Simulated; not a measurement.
# Where Na_i (8-fold void) puts its levels in the gap of Na2MoO4 (Fd-3m)

Wanted: the transition levels of a self-interstitial in Na2MoO4 (Fd-3m), from a cell of 56 host atoms with 1 Na put in.

Method: place-levels on PBEsol runs: charge-transition levels and formation energies with image-charge correction and potential alignment at the atomic sites.

## 1. Starting point

The cell holds 57 atoms: 17 Na, 8 Mo and 32 O. Cell: a = 9.086 Å, b = 9.086 Å, c = 9.086 Å, α = 90.0°, β = 90.0°, γ = 90.0°. It derives from Na2MoO4 (space group Fd-3m). Nearest the centre at fractional (0.000, 1.000, 0.000): Na57 at 0.00 Å, Na1 at 1.97 Å, Na15 at 1.97 Å, Na6 at 1.97 Å, Na12 at 1.97 Å, O46 at 2.16 Å, O41 at 2.16 Å, O55 at 2.16 Å.

The host's dielectric constants go in as inputs: 2.94 for the electrons alone, 6.43 with the ions, from a response run on this crystal (DFPT, PBEsol) at that run's own cell.

The cell's shortest repeat is 9.1 Å.

## 2. Charge states

A transition level is the Fermi level at which two charge states cost the same, so each charge needs its own total energy, at its own relaxed structure.

Each atom starts 0.05 Å or so off its site in a random direction: a symmetric start keeps its symmetry, and would miss off-centre moves and Jahn–Teller distortions. Forces are taken at one point at (¼, ¼, ¼). The cell holds 1 electron more than the neutral one, with a uniform background that keeps it neutral on the whole.

The sampling was tested on the host first: at the k-points planned (1x1x1 shifted 0.25 0.25 0.25) its energy lies 0.000 eV an atom from the dense-mesh value, under the bound of 0.02 eV set for this test; that bounds the host's error, not the defect's.

One of the inputs; charge, spin and start change from state to state.

Input file qm1.relax_smeared/input.yaml:

```yaml
crystal:
  lattice:
    - [9.08573038, 0.0, 0.0]
    - [0.0, 9.08573038, 0.0]
    - [0.0, 0.0, 9.08573038]
  atoms:
    - { symbol: Na, position: [0.125, 0.125, 0.125] }
    - { symbol: Na, position: [0.125, 0.625, 0.625] }
    - { symbol: Na, position: [0.625, 0.125, 0.625] }
    - { symbol: Na, position: [0.625, 0.625, 0.125] }
    - { symbol: Na, position: [0.125, 0.375, 0.375] }
    - { symbol: Na, position: [0.125, 0.875, 0.875] }
    - { symbol: Na, position: [0.625, 0.375, 0.875] }
    - { symbol: Na, position: [0.625, 0.875, 0.375] }
    - { symbol: Na, position: [0.375, 0.375, 0.125] }
    - { symbol: Na, position: [0.375, 0.875, 0.625] }
    - { symbol: Na, position: [0.875, 0.375, 0.625] }
    - { symbol: Na, position: [0.875, 0.875, 0.125] }
    - { symbol: Na, position: [0.375, 0.125, 0.375] }
    - { symbol: Na, position: [0.375, 0.625, 0.875] }
    - { symbol: Na, position: [0.875, 0.125, 0.875] }
    - { symbol: Na, position: [0.875, 0.625, 0.375] }
    - { symbol: Mo, position: [0.0, 0.0, 0.5] }
    - { symbol: Mo, position: [0.0, 0.5, 0.0] }
    - { symbol: Mo, position: [0.5, 0.0, 0.0] }
    - { symbol: Mo, position: [0.5, 0.5, 0.5] }
    - { symbol: Mo, position: [0.25, 0.25, 0.75] }
    - { symbol: Mo, position: [0.25, 0.75, 0.25] }
    - { symbol: Mo, position: [0.75, 0.25, 0.25] }
    - { symbol: Mo, position: [0.75, 0.75, 0.75] }
    - { symbol: O, position: [0.36275759, 0.36275759, 0.86275759] }
    - { symbol: O, position: [0.36275759, 0.86275759, 0.36275759] }
    - { symbol: O, position: [0.86275759, 0.36275759, 0.36275759] }
    - { symbol: O, position: [0.86275759, 0.86275759, 0.86275759] }
    - { symbol: O, position: [0.38724241, 0.11275759, 0.11275759] }
    - { symbol: O, position: [0.38724241, 0.61275759, 0.61275759] }
    - { symbol: O, position: [0.88724241, 0.11275759, 0.61275759] }
    - { symbol: O, position: [0.88724241, 0.61275759, 0.11275759] }
    - { symbol: O, position: [0.11275759, 0.11275759, 0.38724241] }
    - { symbol: O, position: [0.11275759, 0.61275759, 0.88724241] }
    - { symbol: O, position: [0.61275759, 0.11275759, 0.88724241] }
    - { symbol: O, position: [0.61275759, 0.61275759, 0.38724241] }
    - { symbol: O, position: [0.11275759, 0.38724241, 0.11275759] }
    - { symbol: O, position: [0.11275759, 0.88724241, 0.61275759] }
    - { symbol: O, position: [0.61275759, 0.38724241, 0.61275759] }
    - { symbol: O, position: [0.61275759, 0.88724241, 0.11275759] }
    - { symbol: O, position: [0.13724241, 0.13724241, 0.86275759] }
    - { symbol: O, position: [0.13724241, 0.63724241, 0.36275759] }
    - { symbol: O, position: [0.63724241, 0.13724241, 0.36275759] }
    - { symbol: O, position: [0.63724241, 0.63724241, 0.86275759] }
    - { symbol: O, position: [0.13724241, 0.36275759, 0.63724241] }
    - { symbol: O, position: [0.13724241, 0.86275759, 0.13724241] }
    - { symbol: O, position: [0.63724241, 0.36275759, 0.13724241] }
    - { symbol: O, position: [0.63724241, 0.86275759, 0.63724241] }
    - { symbol: O, position: [0.38724241, 0.38724241, 0.38724241] }
    - { symbol: O, position: [0.38724241, 0.88724241, 0.88724241] }
    - { symbol: O, position: [0.88724241, 0.38724241, 0.88724241] }
    - { symbol: O, position: [0.88724241, 0.88724241, 0.38724241] }
    - { symbol: O, position: [0.36275759, 0.13724241, 0.63724241] }
    - { symbol: O, position: [0.36275759, 0.63724241, 0.13724241] }
    - { symbol: O, position: [0.86275759, 0.13724241, 0.13724241] }
    - { symbol: O, position: [0.86275759, 0.63724241, 0.63724241] }
  supercell: [1, 1, 1]
  defects: [{ interstitial: { symbol: Na, position: [0.0, 1.0, 0.0] } }]
total_charge: -1
basis:
  ecutwfc: 420
  xc_grid: 2
hamiltonian:
  xc: pbesol
kpoints:
  mp_grid: { grid: [1, 1, 1], shift: [0.25, 0.25, 0.25] }
scf:
  occupations: { method: fermi_dirac, width: 0.01 }
  max_iter: 60
output:
  forces: true
  charged_corrections: { epsilon: 2.94, static_epsilon: 6.43 }
relax:
  f_tol: 0.02
  max_steps: 80
  random_displacement: { amplitude: 0.05, seed: 6311 }
checkpoint:
  write: "../qm1.relax_smeared.run"
  compress: false
  write_wavefunctions: true
  write_every: 100000
```

Launch:

```sh
$ dft run input.yaml --threads 4 --pin off --max-ram 7536MiB --backend cpu --events-out ev --progress --plain --runs-dir out
```

The relaxed structure is kept and the sampling changed to a 2×2×2 shifted mesh.

The run of this state that the levels use, under PBEsol:

Input file qm1.point/input.yaml:

```yaml
crystal:
  checkpoint: "../qm1.relax_smeared.run"
  host: checkpoint
total_charge: -1
basis:
  ecutwfc: 420
  xc_grid: 2
hamiltonian:
  xc: pbesol
kpoints:
  mp_grid: { grid: [2, 2, 2], shift: [0.5, 0.5, 0.5] }
scf:
  occupations: { method: fermi_dirac, width: 0.01 }
  max_iter: 60
output:
  forces: true
  eigenvalues: true
  charged_corrections:
    epsilon: 2.94
    static_epsilon: 6.43
    defect_position: [0.0, 1.0, 0.0]
  eigenstates: { localisation: true }
  populations: true
  band_densities: [{ bands: [v1, v1] }, { bands: [c1, c1] }]
  write_density: true
  write_potential: true
  volumetric_format: npy
checkpoint:
  read: "../qm1.relax_smeared.run"
  write: "../qm1.point.run"
  compress: false
  write_wavefunctions: false
  write_every: 100000
```

Relaxations under PBEsol at one point at (¼, ¼, ¼); times on 4 threads of Arm Neoverse V2, shared host:

```tsv
charge	moment (μB)	occupations	outcome	steps	largest displacement against the far atoms (Å)	time
−1	0	fixed	not converged	-	-	69 s
−1	0	fermi-dirac	converged	6	0.38	2.1 min
0	1	fixed	not converged	-	-	77 s
0	1	fermi-dirac	converged	5	0.38	2.6 min
+1	0	fixed	converged	5	0.38	57 s
−1	2	fixed	converged	15	0.38	11 min
```

Single points under PBEsol at a 2×2×2 shifted mesh; times on 4 threads of Arm Neoverse V2, shared host:

```tsv
charge	moment (μB)	occupations	outcome	time
−1	0	fermi-dirac	converged	75 s
0	1	fermi-dirac	converged	2.4 min
+1	0	fermi-dirac	converged	40 s
−1	2	fermi-dirac	converged	3 min
```

Distances (Å) from Na57 to the nearest atoms after relaxation with PBEsol:

```tsv
charge	moment (μB)	1.	2.	3.	4.	5.	6.
−1	0	O 2.13	O 2.13	O 2.13	O 2.13	Na 2.34	Na 2.34
−1	2	O 2.12	O 2.13	O 2.13	O 2.13	Na 2.33	Na 2.34
0	1	O 2.13	O 2.13	O 2.13	O 2.14	Na 2.34	Na 2.34
+1	0	O 2.13	O 2.14	O 2.14	O 2.14	Na 2.34	Na 2.34
```

## 3. Levels against the band edges, PBEsol

A charged cell interacts with its images and the background, and its potential has another zero than the host's. place-levels removes the first by a point-charge model, screened by the static dielectric constant since the ions have relaxed around the charge, and the second by comparing potentials at atoms far from the defect.

The host is a run of the defect-free crystal in the same cutoffs, grids and k-points, so that basis and sampling errors cancel in part in the differences. Its band edges come from a run of the primitive cell that searches the zone for them. Chemical potentials are energies per atom of Na (bcc), run with the same functional and cutoff.

Input file levels.point.yaml:

```yaml
host:
  run: host.point.run
  levels_from: { run: edges.point.run }
states: [qm1.point.run, q0_M1.point.run, qp1.point.run, qm1_M2.point.run]
geometry_from:
  qm1.point.run: qm1.relax_smeared.run
  q0_M1.point.run: q0_M1.relax_smeared.run
  qp1.point.run: qp1.relax.run
  qm1_M2.point.run: qm1_M2.relax.run
  host.point.run: host.relax.run
chemical_potentials:
  Na:
    energy: -1475.868162
    dataset: "<sha256 of the dataset>"
epsilon: 2.94
static_epsilon: 6.43
vertical:
  - { from: qm1.point.run, to: qm1.point_neutral.run }
  - { from: qp1.point.run, to: qp1.point_neutral.run }
  - { from: qm1_M2.point.run, to: qm1_M2.point_neutral.run }
```

Launch:

```sh
$ dft place-levels levels.point.yaml -- --threads 4 --pin off --max-ram 7536MiB
```

Numbers of over 12 decimals in the logs are rounded to 6 here.

Log:

```text
[... repeated set-up lines and file paths are left out, and long positions are rounded to six places ...]
(+1/0) 4.211 eV above the valence edge, 0.237 eV under the conduction edge
(0/-1) 4.460 eV above the valence edge (+4.625 eV without the band-filling correction), in the conduction band
formation energy of charge +1: -1.206 eV with the Fermi level at the valence edge
formation energy of charge 0: +3.005 eV with the Fermi level at the valence edge
formation energy of charge -1: +7.465 eV with the Fermi level at the valence edge
vertical -1 to 0: no energy, since no alignment is typed
  the change from vertical[0].from (qm1.point.run) to vertical[0].to (qm1.point_neutral.run): by its potential at epsilon 2.94 it is spread over the cell along a vector, with an rms radius of about 7.6 Å (4.4 4.4 4.4 Å across the planes of the cell's [...]
vertical +1 to 0: no energy, since no alignment is typed
  the change from vertical[1].from (qp1.point.run) to vertical[1].to (qp1.point_neutral.run): by its potential at epsilon 2.94 it stands at 0.998 0.018 0.011, with an rms radius of about 6.6 Å (3.8 3.8 3.8 Å across the planes of the cell's vectors); [...]
vertical -1 to 0: no energy, since no alignment is typed
  the change from vertical[2].from (qm1_M2.point.run) to vertical[2].to (qm1_M2.point_neutral.run): by its potential at epsilon 2.94 it stands at 0.033 0.028 0.035, with an rms radius of about 7.5 Å (4.3 4.4 4.3 Å across the planes of the cell's vectors); [...]
  edges by pbesol of host.levels_from (edges.point.run), its mesh sampled to repeats of 32.12 Å (the valence edge +0.044 eV and the conduction edge -0.058 eV from those of the host's own run), gap 4.449 eV; the host is sampled to repeats of 25.70 Å
  the defect's cells are sampled to repeats of 25.70 Å, like sampling
  charge +1: -82256.6927 eV with its correction of +0.464 eV, at epsilon 6.43, aligned at sites: +0.1144 eV, mean over 32 atomic sites at or beyond 4.54 Å from the defect at [0.0000, 1.0000, 0.0000], with +0.000000 for the charge's moments and without [...]
  charge 0: +0.000 eV for its dipole among its images, +0.000 omitted
  states[1] (q0_M1.point.run): levels filled in part (TS 0.021 eV): its energy is of no whole electron's
  charge -1: -82239.5244 eV with its correction of -0.057 eV, at epsilon 6.43, aligned at sites: +0.4070 eV, mean over 32 atomic sites at or beyond 4.54 Å from the defect at [0.0000, 1.0000, 0.0000], with +0.000000 for the charge's moments and without [...]
  states[3] (qm1_M2.point.run): levels filled in part (TS 0.024 eV): its energy is of no whole electron's
  charge -1: states[0] (qm1.point.run) stands 0.069 eV higher, with a moment of 0.00 μB against 2.00
  states[0] (qm1.point.run): levels filled in part (TS 0.048 eV): its energy is of no whole electron's
  of states[2] (qp1.point.run): it parts from the run at its places by a charge that spreads by about 3.8 Å along one vector (1.6 Å or more is wide), by its potential at epsilon 2.94, taken for that of held ions (one typed too small widens it), where the cell [...]
  of states[3] (qm1_M2.point.run): it parts from the run at its places by a charge that spreads by about 4.4 Å along one vector (1.6 Å or more is wide), by its potential at epsilon 2.94, taken for that of held ions (one typed too small widens it), where the [...]
  of states[0] (qm1.point.run): it parts from the run at its places by a charge that spreads by about 4.4 Å along one vector (1.6 Å or more is wide), by its potential at epsilon 2.94, taken for that of held ions (one typed too small widens it), where the cell [...]
  vertical[0].from (qm1.point.run): levels filled in part (TS 0.048 eV): its energy is of no whole electron's
  of vertical[0].from (qm1.point.run): its displacements don't fall off away from the defect: farther atoms stand 0.011 Å off the host's places. [...]
  vertical[0].to (qm1.point_neutral.run): levels filled in part (TS 0.021 eV): its energy is of no whole electron's
  of vertical[0].to (qm1.point_neutral.run): its displacements don't fall off away from the defect: farther atoms stand 0.011 Å off the host's places. [...]
  of vertical[1].from (qp1.point.run): it parts from the run at its places by a charge that spreads by about 3.8 Å along one vector (1.6 Å or more is wide), by its potential at epsilon 2.94, taken for that of held ions (one typed too small widens it), where [...]
  vertical[1].to (qp1.point_neutral.run): levels filled in part (TS 0.023 eV): its energy is of no whole electron's
  vertical[2].from (qm1_M2.point.run): levels filled in part (TS 0.024 eV): its energy is of no whole electron's
  of vertical[2].from (qm1_M2.point.run): its displacements don't fall off away from the defect: farther atoms stand 0.012 Å off the host's places. [...]
  vertical[2].to (qm1_M2.point_neutral.run): levels filled in part (TS 0.019 eV): its energy is of no whole electron's
  of vertical[2].to (qm1_M2.point_neutral.run): its displacements don't fall off away from the defect: farther atoms stand 0.012 Å off the host's places. [...]
```

The job ended after 0.39 s (4 threads of Arm Neoverse V2, shared host).

Levels between the charges placed, in eV above the valence top:

```tsv
	gap (eV)	(+1/0)	(0/−1)
PBEsol	4.45	4.21	4.46
```

Corrections by state:

```tsv
charge	moment (μB)	image terms and alignment (eV)	band filling (eV)	ε used	over the lowest of its charge, as the program ranks them, band filling apart (eV)
+1	0.0	0.464	-	6.43	0.000
0	1.0	0.000	-	-	0.000
−1	2.0	-0.057	-0.165	6.43	0.000
−1	0.0	-0.063	-	6.43	0.069
```

The charged structures listed were also run neutral, and place-levels reads from each pair, by the potential or the spins, how wide the charge is by which they differ; that can be the carrier of either run.

```tsv
charge	rms radius (Å)	spread where it is widest against the cell (Å)	wide from (Å)	reading
+1	6.6	3.79	1.57	wide
−1	7.5	4.36	1.57	wide
```

The neutral runs of these pairs need not share the spin of the lowest neutral state, and very wide values only mean spread over the cell.

From the program's caveats on the states, each cut to its opening words:

- charge +1: it parts from the run at its places by a charge that spreads by about 3.8 Å along one vector (1.6 Å or more is wide), by its potential at epsilon 2.94, taken [...]
- charge −1 (2 μB), −1: it parts from the run at its places by a charge that spreads by about 4.4 Å along one vector (1.6 Å or more is wide), by its potential at epsilon 2.94, taken [...]
- charge −1 (2 μB): a band-filling correction moves a carrier to the host's band edge, which changes its energy by -0.165 eV
- charge −1 (2 μB): its displacements don't fall off away from the defect: farther atoms stand 0.012 Å off the host's places
- charge −1: its displacements don't fall off away from the defect: farther atoms stand 0.011 Å off the host's places

Chemical potentials of the elements' reference phases, run alike. Formation energies (elemental references), with the Fermi level at the valence top and at the conduction bottom (gap 4.45 eV):

```tsv
charge	at valence top (eV)	at conduction bottom (eV)	correction included (eV)
+1	-1.21	3.24	0.46
0	3.01	3.01	0.00
−1	7.47	3.02	-0.22
```

Fermi level (eV), lowest formation energy (eV) and a bar from the least value:
```
     0.00      -1.21 
     0.40      -0.80 ###
     0.81      -0.40 ######
     1.21       0.01 #########
     1.62       0.41 ############
     2.02       0.81 ##############
     2.43       1.22 #################
     2.83       1.63 ####################
     3.24       2.03 #######################
     3.64       2.43 ##########################
     4.04       2.84 #############################
     4.45       3.01 ##############################
```

## 4. Outcome

```json
{"gap of the host": "4.45 eV (PBEsol)", "level (plus 1/0)": "4.21 eV above the valence top", "level (0/minus 1)": "4.46 eV above the valence top, past the conduction bottom (4.63 eV above the valence top without the band-filling term)", "lowest of the charges placed, just above the valence top (0.02 eV)": "+1", "lowest of the charges placed, just below the conduction bottom (0.02 eV)": "0", "lowest formation energy at mid-gap of the charges run, elemental references": "1.02 eV"}
```

Of the charges placed (−1, 0 and +1), the lowest changes at 4.21 eV (+1/0) above the valence top, in a gap of 4.45 eV. (+1/0) lies nearer to a band edge than the share of the finite-size correction in it (0.46 eV), and that correction holds for a localised charge alone. Charges above +1 were not placed, so these runs say nothing of levels that involve them. States placed: +1 at 0 μB; 0 at 1 μB; −1 at 2 μB and 0 μB. Other spin states or structures, where not listed, weren't placed. The program finds carriers beyond a band edge of the host and adds a band-filling term at charge −1 (-0.16 eV); steps to such a charge show no bound level, and a defect level inside a band would be read the same way. Keep in mind: PBEsol makes the gap too small and tends to spread out bound carriers; where a gas molecule sets a chemical potential or the host's formation energy, its binding is uncorrected.

[Logs are printed without paths, hosts, clocks, repeated set-up lines and the standing remarks that a program may print on its own settings, such as how far it seeks lower states.]

[Hosts, paths, dates, database ids (printed as entryN), source tags and the programs' standing remarks are cut or masked in the printed files.]

[Where a table of states has a column of steps, it counts the stored structures, which are thinned; the runs took as many ionic steps or more.]

[A defect's name tells the site on which it was built; relaxed atoms can leave that site.]

[For some hosts the program warned that the k-mesh of the response run may be too coarse for force constants and the static dielectric constant; such warnings are not shown here.]
